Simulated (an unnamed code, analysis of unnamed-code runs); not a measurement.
## H_As in AlAs (F-43m), charge +1

One charge state (+1) of a hydrogen on a lattice site in AlAs (F-43m), run in a cell of 54 host atoms with 1 As taken out and 1 H put in.

Program: the unnamed code. Level of theory: plane-wave PAW DFT, PBE; relaxation and single points of a defect supercell at fixed charge in a uniform background. Results are calculated unless marked as measured.

**1. Set-up**

The cell holds 54 atoms: 27 Al, 26 As and 1 H. Cell: a = 12.150 Å, b = 12.150 Å, c = 12.150 Å, α = 60.0°, β = 60.0°, γ = 60.0°. It derives from AlAs (space group F-43m). Nearest the centre at fractional (0.417, 0.417, 0.417): H28 at 0.00 Å, Al29 at 2.48 Å, Al45 at 2.48 Å, Al33 at 2.48 Å, Al27 at 2.48 Å, As16 at 4.05 Å, As24 at 4.05 Å, As12 at 4.05 Å. The cell carries charge +1.

As a file:

```xyz
54
Lattice="0.0000 8.5915 8.5915 8.5915 0.0000 8.5915 8.5915 8.5915 0.0000" Properties=species:S:1:pos:R:3 pbc="T T T"
Al    0.0000    0.0000    0.0000
As    1.4319    1.4319    1.4319
Al    2.8638    2.8638    0.0000
As    4.2957    4.2957    1.4319
Al    5.7276    5.7276    0.0000
As    7.1596    7.1596    1.4319
Al    2.8638    0.0000    2.8638
As    4.2957    1.4319    4.2957
Al    5.7276    2.8638    2.8638
As    7.1596    4.2957    4.2957
Al    8.5915    5.7276    2.8638
As   10.0234    7.1596    4.2957
Al    5.7276    0.0000    5.7276
As    7.1596    1.4319    7.1596
Al    8.5915    2.8638    5.7276
As   10.0234    4.2957    7.1596
Al   11.4553    5.7276    5.7276
As   12.8872    7.1596    7.1596
Al    0.0000    2.8638    2.8638
As    1.4319    4.2957    4.2957
Al    2.8638    5.7276    2.8638
As    4.2957    7.1596    4.2957
Al    5.7276    8.5915    2.8638
As    7.1596   10.0234    4.2957
Al    2.8638    2.8638    5.7276
As    4.2957    4.2957    7.1596
Al    5.7276    5.7276    5.7276
H     7.1596    7.1596    7.1596
Al    8.5915    8.5915    5.7276
As   10.0234   10.0234    7.1596
Al    5.7276    2.8638    8.5915
As    7.1596    4.2957   10.0234
Al    8.5915    5.7276    8.5915
As   10.0234    7.1596   10.0234
Al   11.4553    8.5915    8.5915
As   12.8872   10.0234   10.0234
Al    0.0000    5.7276    5.7276
As    1.4319    7.1596    7.1596
Al    2.8638    8.5915    5.7276
As    4.2957   10.0234    7.1596
Al    5.7276   11.4553    5.7276
As    7.1596   12.8872    7.1596
Al    2.8638    5.7276    8.5915
As    4.2957    7.1596   10.0234
Al    5.7276    8.5915    8.5915
As    7.1596   10.0234   10.0234
Al    8.5915   11.4553    8.5915
As   10.0234   12.8872   10.0234
Al    5.7276    5.7276   11.4553
As    7.1596    7.1596   12.8872
Al    8.5915    8.5915   11.4553
As   10.0234   10.0234   12.8872
Al   11.4553   11.4553   11.4553
As   12.8872   12.8872   12.8872
```

Screening for the image-charge correction: ε∞ = 9.51, ε0 = 11.54, computed on the host (DFPT, PBEsol, on the r2SCAN cell), and a cell off the functional's own equilibrium shifts the ionic part.

The cell's shortest repeat is 12.2 Å.

The total moment is held at 1 μB.

**2. Geometry, PBE**

Random displacements of about 0.05 Å break the site symmetry at the start, so that the relaxation can reach a distorted minimum if there is one. Forces are taken at the zone centre alone. The cell holds 1 electron fewer than the neutral one, with a uniform background that keeps it neutral on the whole. The electron count is odd, so at least one spin is unpaired; this run locks the moment at 1 μB.

Contents of qp1_M1.relax_smeared/input.yaml:

```yaml
crystal:
  lattice:
    - [0.0, 2.86382453, 2.86382453]
    - [2.86382453, 0.0, 2.86382453]
    - [2.86382453, 2.86382453, 0.0]
  atoms:
    - { symbol: Al, position: [0.0, 0.0, 0.0] }
    - { symbol: As, position: [0.25, 0.25, 0.25] }
  supercell: [3, 3, 3]
  defects: [{ substitution: { at: 27, symbol: H } }]
total_charge: 1
basis:
  ecutwfc: 420
  xc_grid: 2
hamiltonian:
  xc: pbe
  pseudopotentials: { kind: paw, paw: { folder: soft_1 } }
kpoints:
  mp_grid: { grid: [1, 1, 1] }
magnetization:
  spin_polarized: true
  initial_magnetization: 1
  spin_locking: { lock_magnetization: hard }
scf:
  occupations: { method: fermi_dirac, width: 0.01 }
  max_iter: 80
output:
  forces: true
  charged_corrections: { epsilon: 9.51, static_epsilon: 11.54 }
relax:
  f_tol: 0.01
  max_steps: 80
  random_displacement: { amplitude: 0.05, seed: 9029 }
checkpoint:
  write: "../qp1_M1.relax_smeared.run"
  compress: false
  write_wavefunctions: true
  write_every: 100000
```

Started as:

```
$ dft run input.yaml --threads 4 --pin off --max-ram 7536MiB --backend cpu --events-out ev --progress --plain --runs-dir out
```

Numbers of over 12 decimals in the logs are rounded to 6 here.

The log of the run:

```text
[... repeated set-up lines and file paths are left out, and long positions are rounded to six places ...]
Engine: dft, aarch64-unknown-linux-gnu
Pseudopotentials: kind: paw
Pseudopotential: Al, paw, valence charge 3, recommended cutoff 420 eV (normal), soft_1/Al.paw
Pseudopotential: As, paw, valence charge 15, recommended cutoff 420 eV (normal), soft_1/As.paw
Pseudopotential: H, paw, valence charge 1, recommended cutoff 420 eV (normal), soft_1/H.paw
Functional definition: PBE
  parameter kappa = 0.804
  parameter beta = 0.066725
  exchange = pbe_x(kappa = kappa, mu = beta*pi^2/3)
  correlation = pbe_c(beta = beta)
Crystal: 54 atoms, lattice volume = 1268.332 Å³
Basis set: ecut = 420 eV, 24933 PW (Γ), exchange–correlation on 180×180×180 points (8 copies of the dense FFT grid, shifted against one another)
Bands: 290, of which v1, the nominal top of the filled ones, is band 236 counted from 1 (235 counted from 0)
Symmetry: 1 space group operations
k-points: 1
Non-local potential: Al, projectors of the file, l = 0: 2, l = 1: 2, l = 2: 1
Non-local potential: As, projectors of the file, l = 0: 2, l = 1: 2, l = 2: 3, l = 3: 1
Non-local potential: H, projectors of the file, l = 0: 2, l = 1: 1
PAW form: soft (Blöchl's): semilocal exchange-correlation on the pseudo side does not see the compensation charge
PAW one-centre angular grid: Al, 110 points (default); XC on 64 Gauss nodes
PAW one-centre angular grid: As, 590 points (default); XC on 64 Gauss nodes
PAW one-centre angular grid: H, 110 points (default); XC on 64 Gauss nodes
Starting moments: Σ|m| = 1 μB on 54 of 54 sites
Initial wavefunctions: pseudopotential atomic-orbital guess
Functional: x = pbe(κ = 0.804, μ = 0.219515), c = pbe(β = 0.066725)
SCF iter   1: F=—  HF=-140815.504525 eV  |F-HF|=—  |Δ(HF+E_count)|=         —  Δρ=2.12e-2 (↑2.09e-2 ↓2.12e-2)  dr2=3.93e1  dr2_m=1.74e-2  M=1.000 μB ∫|m|=1.030 μB  β_m=0.30  ethr=3.10e-3  ⟨swp⟩=6.0  Hψ=2238  notcnv=0  defer=14
preconditioner: auto → Resta (q_TF=auto, 2.313 Å⁻¹)  ε∞=4.4  [insulator: Δε(μ)=0.452 eV  Ē_g=8.188 eV  σ=0.010 eV  W_gap=1.00  n_scr=282 (ndim 8)  ℏωp=15.1 eV  f_vac=0.000  D(μ)=0.00/eV (n_scr^D=0)  ε∞_Penn≈4.4]
spin=Collinear: Resta preconditioning applied to the charge; magnetization (m = ρ↑ − ρ↓) channel mixes plain (no charge-response kernel on spin).
SCF iter   2: F=—  HF=-140809.982067 eV  |F-HF|=—  |Δ(HF+E_count)|=    5.52e0  Δρ=1.55e-2 (↑1.53e-2 ↓1.55e-2)  dr2=1.94e1  dr2_m=8.79e-3  M=1.000 μB ∫|m|=1.039 μB  β_m=0.64  ethr=3.10e-3  ⟨swp⟩=3.0  Hψ=698  notcnv=0  defer=87
SCF iter   3: F=—  HF=-140805.439668 eV  |F-HF|=—  |Δ(HF+E_count)|=    4.54e0  Δρ=4.68e-3 (↑4.68e-3 ↓2.92e-3)  dr2=1.47e0  dr2_m=3.44e-2  M=1.000 μB ∫|m|=1.072 μB  β_m=0.63  ethr=3.10e-3  ⟨swp⟩=3.0  Hψ=1078  notcnv=0  defer=88
SCF iter   4: F=—  HF=-140805.334114 eV  |F-HF|=—  |Δ(HF+E_count)|=   1.06e-1  Δρ=2.46e-3 (↑2.46e-3 ↓1.62e-3)  dr2=3.22e-1  dr2_m=8.36e-3  M=1.000 μB ∫|m|=1.059 μB  β_m=0.79  ethr=3.12e-4  ⟨swp⟩=3.5  Hψ=1156  notcnv=0  defer=96
SCF iter   5: F=—  HF=-140805.439031 eV  |F-HF|=—  |Δ(HF+E_count)|=   1.05e-1  Δρ=2.07e-3 (↑2.07e-3 ↓6.21e-4)  dr2=2.67e-1  dr2_m=1.12e-2  M=1.000 μB ∫|m|=1.106 μB  β_m=0.72  ethr=6.83e-5  ⟨swp⟩=6.0  Hψ=679  notcnv=0  defer=97
SCF iter   6: F=—  HF=-140805.444034 eV  |F-HF|=—  |Δ(HF+E_count)|=   5.00e-3  Δρ=6.47e-4 (↑6.47e-4 ↓3.17e-4)  dr2=2.41e-2  dr2_m=1.08e-3  M=1.000 μB ∫|m|=1.100 μB  β_m=0.75  ethr=5.66e-5  ⟨swp⟩=3.5  Hψ=781  notcnv=0  defer=90
SCF iter   7: F=—  HF=-140805.452398 eV  |F-HF|=—  |Δ(HF+E_count)|=   8.36e-3  Δρ=2.78e-4 (↑2.78e-4 ↓1.45e-4)  dr2=3.73e-3  dr2_m=1.77e-4  M=1.000 μB ∫|m|=1.117 μB  β_m=0.88  ethr=5.12e-6  ⟨swp⟩=3.0  Hψ=682  notcnv=0  defer=90
SCF iter   8: F=—  HF=-140805.455900 eV  |F-HF|=—  |Δ(HF+E_count)|=   3.50e-3  Δρ=2.18e-4 (↑2.18e-4 ↓5.13e-5)  dr2=2.44e-3  dr2_m=1.24e-4  M=1.000 μB ∫|m|=1.132 μB  β_m=0.92  ethr=7.93e-7  ⟨swp⟩=3.0  Hψ=976  notcnv=0  defer=90
SCF iter   9: F=—  HF=-140805.456466 eV  |F-HF|=—  |Δ(HF+E_count)|=   5.66e-4  Δρ=1.02e-4 (↑1.02e-4 ↓2.34e-5)  dr2=6.03e-4  dr2_m=2.65e-5  M=1.000 μB ∫|m|=1.139 μB  β_m=0.92  ethr=5.19e-7  ⟨swp⟩=3.5  Hψ=827  notcnv=0  defer=82
SCF iter  10: F=—  HF=-140805.456457 eV  |F-HF|=—  |Δ(HF+E_count)|=   8.69e-6  Δρ=4.82e-5 (↑4.82e-5 ↓1.33e-5)  dr2=1.43e-4  dr2_m=5.99e-6  M=1.000 μB ∫|m|=1.140 μB  β_m=0.84  ethr=1.28e-7  ⟨swp⟩=2.0  Hψ=988  notcnv=0  defer=82
SCF iter  11: F=—  HF=-140805.456456 eV  |F-HF|=—  |Δ(HF+E_count)|=   1.76e-6  Δρ=8.61e-6 (↑8.61e-6 ↓6.84e-6)  dr2=5.88e-6  dr2_m=1.50e-7  M=1.000 μB ∫|m|=1.140 μB  β_m=0.85  ethr=3.04e-8  ⟨swp⟩=2.0  Hψ=658  notcnv=0  defer=82
SCF iter  12: F=—  HF=-140805.456458 eV  |F-HF|=—  |Δ(HF+E_count)|=   2.47e-6  Δρ=6.67e-6 (↑6.67e-6 ↓2.56e-6)  dr2=2.25e-6  dr2_m=1.30e-7  M=1.000 μB ∫|m|=1.140 μB  β_m=0.79  ethr=5.31e-10  ⟨swp⟩=4.0  Hψ=1966  notcnv=0
SCF iter  13: F=—  HF=-140805.456458 eV  |F-HF|=—  |Δ(HF+E_count)|=   2.58e-7  Δρ=3.81e-6 (↑3.81e-6 ↓9.23e-7)  dr2=6.64e-7  dr2_m=4.39e-8  M=1.000 μB ∫|m|=1.140 μB  β_m=0.86  ethr=4.78e-10  ⟨swp⟩=3.5  Hψ=1531  notcnv=0
SCF iter  14: F=-140805.456458 eV  HF=-140805.456458 eV  |F-HF|=2.58e-8  |Δ(HF+E_count)|=   9.67e-8  Δρ=9.92e-7 (↑9.92e-7 ↓4.35e-7)  dr2=5.15e-8  dr2_m=2.74e-9  M=1.000 μB ∫|m|=1.140 μB  ethr=1.41e-10  ⟨swp⟩=3.0  Hψ=1531  notcnv=0
SCF 1 converged in 14 iterations: F = -140805.456458 eV  dr2 = 5.15e-8
  greatest PAW one-centre occupation: 0.999 electrons in one spin orbital (limit 2), on the As atom at site 25 (counted from 0), in its partial waves of l = 2
relax step   1: F+E_penalty+E_count = -140805.45645844 eV  Δ(F+E_penalty+E_count) = +0.000e0 eV  max|allowed force component| = 7.955e-1 eV/Å  Δτ_max = 0.0000 Å  (14 SCF iters, dr2 threshold 2.50e-6 eV, accepted)
[... the SCF cycles and remarks between the steps are left out from here to the last step ...]
relax step   2: F+E_penalty+E_count = -140806.23383344 eV  Δ(F+E_penalty+E_count) = -7.774e-1 eV  max|allowed force component| = 8.714e-1 eV/Å  Δτ_max = 0.1750 Å  (7 SCF iters, dr2 threshold 3.95e-5 eV, accepted)
relax step   3: F+E_penalty+E_count = -140806.50811151 eV  Δ(F+E_penalty+E_count) = -2.743e-1 eV  max|allowed force component| = 1.108e0 eV/Å  Δτ_max = 0.1943 Å  (6 SCF iters, dr2 threshold 4.75e-5 eV, accepted)
relax step   4: F+E_penalty+E_count = -140806.77328291 eV  Δ(F+E_penalty+E_count) = -2.652e-1 eV  max|allowed force component| = 9.927e-1 eV/Å  Δτ_max = 0.1950 Å  (5 SCF iters, dr2 threshold 1.00e-4 eV, accepted)
relax step   5: F+E_penalty+E_count = -140807.02264532 eV  Δ(F+E_penalty+E_count) = -2.494e-1 eV  max|allowed force component| = 6.997e-1 eV/Å  Δτ_max = 0.1950 Å  (4 SCF iters, dr2 threshold 1.00e-4 eV, accepted)
relax step   6: F+E_penalty+E_count = -140807.15697161 eV  Δ(F+E_penalty+E_count) = -1.343e-1 eV  max|allowed force component| = 2.089e-1 eV/Å  Δτ_max = 0.1951 Å  (5 SCF iters, dr2 threshold 1.00e-4 eV, accepted)
relax step   7: F+E_penalty+E_count = -140807.21554062 eV  Δ(F+E_penalty+E_count) = -5.857e-2 eV  max|allowed force component| = 1.327e-1 eV/Å  Δτ_max = 0.1951 Å  (7 SCF iters, dr2 threshold 3.89e-6 eV, accepted)
relax step   8: F+E_penalty+E_count = -140807.22977321 eV  Δ(F+E_penalty+E_count) = -1.423e-2 eV  max|allowed force component| = 1.031e-1 eV/Å  Δτ_max = 0.0976 Å  (6 SCF iters, dr2 threshold 1.57e-6 eV, accepted)
relax step   9: F+E_penalty+E_count = -140807.24408858 eV  Δ(F+E_penalty+E_count) = -1.432e-2 eV  max|allowed force component| = 1.435e-1 eV/Å  Δτ_max = 0.1957 Å  (6 SCF iters, dr2 threshold 4.29e-6 eV, accepted)
relax step  10: F+E_penalty+E_count = -140807.26141587 eV  Δ(F+E_penalty+E_count) = -1.733e-2 eV  max|allowed force component| = 7.734e-2 eV/Å  Δτ_max = 0.2000 Å  (5 SCF iters, dr2 threshold 1.24e-5 eV, accepted)
relax step  11: F+E_penalty+E_count = -140807.26831492 eV  Δ(F+E_penalty+E_count) = -6.899e-3 eV  max|allowed force component| = 1.788e-2 eV/Å  Δτ_max = 0.1467 Å  (6 SCF iters, dr2 threshold 1.74e-6 eV, accepted)
relax step  12: F+E_penalty+E_count = -140807.26918114 eV  Δ(F+E_penalty+E_count) = -8.662e-4 eV  max|allowed force component| = 4.281e-3 eV/Å  Δτ_max = 0.0533 Å  (7 SCF iters, accepted)
SCF iter   1: F=—  HF=-140807.269223 eV  |F-HF|=—  |Δ(HF+E_count)|=         —  Δρ=2.43e-4 (↑2.43e-4 ↓1.57e-4)  dr2=1.58e-3  dr2_m=3.14e-5  M=1.000 μB ∫|m|=1.149 μB  β_m=0.30  ethr=3.44e-6  ⟨swp⟩=6.0  Hψ=1356  notcnv=0  defer=92
SCF iter   2: F=—  HF=-140807.269118 eV  |F-HF|=—  |Δ(HF+E_count)|=   1.05e-4  Δρ=1.80e-4 (↑1.80e-4 ↓1.17e-4)  dr2=8.89e-4  dr2_m=1.72e-5  M=1.000 μB ∫|m|=1.149 μB  β_m=0.65  ethr=3.35e-7  ⟨swp⟩=1.5  Hψ=707  notcnv=0  defer=92
SCF iter   3: F=—  HF=-140807.268962 eV  |F-HF|=—  |Δ(HF+E_count)|=   1.56e-4  Δρ=1.27e-5 (↑1.27e-5 ↓9.96e-6)  dr2=5.53e-6  dr2_m=8.80e-8  M=1.000 μB ∫|m|=1.149 μB  β_m=0.82  ethr=1.89e-7  ⟨swp⟩=2.0  Hψ=648  notcnv=0  defer=92
SCF iter   4: F=—  HF=-140807.269270 eV  |F-HF|=—  |Δ(HF+E_count)|=   3.08e-4  Δρ=3.71e-6 (↑3.71e-6 ↓3.06e-6)  dr2=6.67e-7  dr2_m=6.12e-9  M=1.000 μB ∫|m|=1.149 μB  β_m=0.85  ethr=1.17e-9  ⟨swp⟩=2.0  Hψ=869  notcnv=0  defer=92
SCF iter   5: F=—  HF=-140807.269270 eV  |F-HF|=—  |Δ(HF+E_count)|=   4.23e-7  Δρ=1.33e-6 (↑1.33e-6 ↓1.25e-6)  dr2=1.19e-7  dr2_m=3.95e-10  M=1.000 μB ∫|m|=1.149 μB  β_m=0.77  ethr=2.12e-11  ⟨swp⟩=4.5  Hψ=1948  notcnv=0
SCF iter   6: F=-140807.269270 eV  HF=-140807.269270 eV  |F-HF|=1.90e-8  |Δ(HF+E_count)|=   9.60e-9  Δρ=5.34e-7 (↑5.22e-7 ↓5.34e-7)  dr2=1.48e-8  dr2_m=9.05e-11  M=1.000 μB ∫|m|=1.149 μB  ethr=2.12e-11  ⟨swp⟩=4.0  Hψ=1738  notcnv=0
SCF 13 converged in 6 iterations: F = -140807.269270 eV  dr2 = 1.48e-8
relax step  13: F+E_penalty+E_count = -140807.26927038 eV  Δ(F+E_penalty+E_count) = -8.925e-5 eV  max|allowed force component| = 3.531e-3 eV/Å  Δτ_max = 0.0263 Å  (6 SCF iters, accepted)
NSCF: frozen V_eff on 1 k-points
the band table was solved once a step of the walk had ended and its energy, with any forces and stress, was formed, with the checks that follow a solve (2093 applications of the Hamiltonian). They found nothing against the state; [...]
SCF converged after 6 iterations
Stability checked in part: among states of this total moment the steps that led to this state did not find it unstable. No probe was made; neither looks for a lower state of another moment (fixed_total_moment; see scf.lower_state_search)
Magnetization: 1.0000 μB (236.0000 up, 235.0000 down)
Absolute magnetization: 1.1551 μB (∫|ρ↑−ρ↓|, with the PAW one-centre terms)
Spin contamination: 0.0058 ħ² per cell (⟨S²⟩ above its minimum at these occupations)
Per-site moments (μB) at R_I (Å): [(0.000384776, 1.021346), (-0.000398507, 1.020304), (0.011688, 1.018485), [... 51 left out ...]
Free energy (F): -140807.269270 eV
Harris-Foulkes:  -140807.269270 eV  (|F-HF|=1.90e-8)
Internal energy: -140807.269270 eV  (E = F + TS)
E sigma→0 (E₀):  -140807.269270 eV
Fermi energy:    6.549900 (↑ 6.868216, ↓ 6.147993) eV
--- Per-component energies (eV) ---
  E_band       = -7216.376671
  E_kinetic    = 3171.903582
  E_local      = -64278.043524  (includes V_loc(G=0)·N_el)
  E_nonlocal   = -9959.277047
  E_hartree    = 34787.790615
  E_xc         = -2845.870256
  E_vxc        = -2702.296518  (∫ρ·V_xc dr)
  E_paw        = -65029.471074  (= ΣΔE_a)
  E_vpaw       = -3024.243349  (= ΣTr[D̂ρ^β])
  E_aug_tail   = -0.001107  (compensation charges beyond the density's cutoff)
  E_ewald      = -36654.300460
  E_smearing   = -0.000000  (= −TS)
  E_closure    = 0.000000  (closes the sum)
  E_deformation_potential = 12.011792  (in the stress; not in F)
  Σ components = -140807.269270   (vs F -140807.269270, Δ=0.00e0)
--- Forces (eV/Å), atoms counted from 1 ---
  atom   1  Al    -0.00032708    -0.00042640     0.00011170
  atom   2  As     0.00016854    -0.00002333     0.00072077
  [... 9 atoms left out ...]
  atom  12  As     0.00069064     0.00045808     0.00042556
  [... 3 atoms left out ...]
  atom  16  As     0.00059936    -0.00029163     0.00016849
  [... 7 atoms left out ...]
  atom  24  As     0.00017274     0.00009584     0.00068210
  [... 2 atoms left out ...]
  atom  27  Al     0.00353125     0.00221392     0.00188948
  atom  28  H     -0.00138896    -0.00086386    -0.00157157
  atom  29  Al    -0.00192343    -0.00180364    -0.00144036
  atom  30  As    -0.00049035    -0.00035657     0.00017426
  [... 1 atom left out ...]
  atom  32  As    -0.00000080     0.00037357    -0.00062487
  atom  33  Al    -0.00087194    -0.00082060    -0.00016516
  [... 11 atoms left out ...]
  atom  45  Al    -0.00063480    -0.00079966    -0.00007296
  [... 9 atoms left out ...]
  max |Σ_I F_I| component: 1.60e-5 eV/Å
--- Charged-cell corrections in eV (Makov–Payne, q = +1.000 e, ε = 11.540) ---
  F (periodic)     = -140807.269270  (uncorrected; the corrections below are reported, never added to it)
  E_corr1          = +0.166473  (monopole, q²α_M/2εL)
  F Makov-Payne    = -140807.102797  (F + E_corr1; no measured alignment; for a localised charge, not one spread in a band: unchecked)
  no potential alignment in this run, which stands beside a crystal: run the host's input off dft write-host-input, and read the two finished runs by dft place-levels (neither reads a slab, a wire or a sheet, whose cell leaves a vacuum)
--- Band table (eV) ---
  k-point 0 ↑: bands = ["-28.7889", "-28.7887", "-28.7887", "-28.7884", [... 282 left out ...] "10.5959", "10.6525", "10.6526", "10.6586"]
  k-point 0 ↓: bands = ["-28.7894", "-28.7892", "-28.7891", "-28.7889", [... 282 left out ...] "10.6763", "10.6839", "10.6841", "10.7319"]
--- Relaxed structure (13 steps of the walk, 13 accepted, 0 SCFs on fresh bases) ---
  F+E_penalty+E_count = -140807.26927038 eV   max|allowed force component| = 3.531e-3 eV/Å
  atoms:
    - { symbol: Al, position: [0.000113, 5.123570425792126e-5, 0.000232] }
    - { symbol: As, position: [0.083309, 0.083236, 0.083432] }
    [... 9 atoms left out ...]
    - { symbol: As, position: [0.084302, 0.418096, 0.748211] }
    [... 3 atoms left out ...]
    - { symbol: As, position: [0.084318, 0.748014, 0.418284] }
    [... 7 atoms left out ...]
    - { symbol: As, position: [0.418169, 0.084222, 0.748227] }
    [... 2 atoms left out ...]
    - { symbol: Al, position: [0.330332, 0.330265, 0.330335] }
    - { symbol: H, position: [0.385095, 0.385132, 0.384948] }
    - { symbol: Al, position: [0.330917, 0.330841, 0.681577] }
    - { symbol: As, position: [0.419653, 0.419584, 0.749998] }
    [... 1 atom left out ...]
    - { symbol: As, position: [0.418175, 0.748023, 0.084417] }
    - { symbol: Al, position: [0.330937, 0.681293, 0.331045] }
    [... 11 atoms left out ...]
    - { symbol: Al, position: [0.681362, 0.330867, 0.331050] }
    [... 9 atoms left out ...]
```

Elapsed: 3.2 min, on 4 threads of Arm Neoverse V2, shared host; peak memory 2.5 GiB; 13 min of CPU time.

Step by step:

```csv
step,energy less that of the first step (eV),largest force component (eV/Å)
1,0.0000,0.7955
2,-0.7774,0.8714
3,-1.0517,1.1076
4,-1.3168,0.9927
5,-1.5662,0.6997
6,-1.7005,0.2089
7,-1.7591,0.1327
8,-1.7733,0.1031
9,-1.7876,0.1435
10,-1.8050,0.0773
11,-1.8119,0.0179
12,-1.8127,0.0043
13,-1.8128,0.0035
```

The atoms that moved most (Å, from the sites as typed, ahead of the random displacement):

```csv
atom,dx,dy,dz,length
H28,-0.544,-0.545,-0.542,0.942
Al29,0.106,0.106,-0.042,0.156
Al45,-0.041,0.106,0.105,0.155
Al33,0.105,-0.041,0.105,0.155
Al27,-0.053,-0.053,-0.052,0.091
As30,0.024,0.025,0.051,0.062
As46,0.051,0.024,0.024,0.061
As34,0.024,0.051,0.024,0.061
```

The largest force component ends at 0.0035 eV/Å, within the tolerance of 0.01 eV/Å. The energy fell by 1.81 eV, counted from the randomly displaced start.

Neighbours of H28 at the end:

```csv
atom,distance (Å)
Al27,1.629
Al33,3.085
Al45,3.086
Al29,3.089
As26,3.353
As10,3.354
As22,3.354
As32,4.140
As44,4.141
As16,4.142
As40,4.143
As12,4.144
As24,4.145
```

[end of part 1 of 2]

[Logs are printed without paths, hosts, clocks, repeated set-up lines and the standing remarks that a program may print on its own settings, such as how far it seeks lower states.]

[Hosts, paths, dates, database ids (printed as entryN), source tags and the programs' standing remarks are cut or masked in the printed files.]

[A defect's name tells the site on which it was built; relaxed atoms can leave that site.]

[For some hosts the program warned that the k-mesh of the response run may be too coarse for force constants and the static dielectric constant; such warnings are not shown here.]
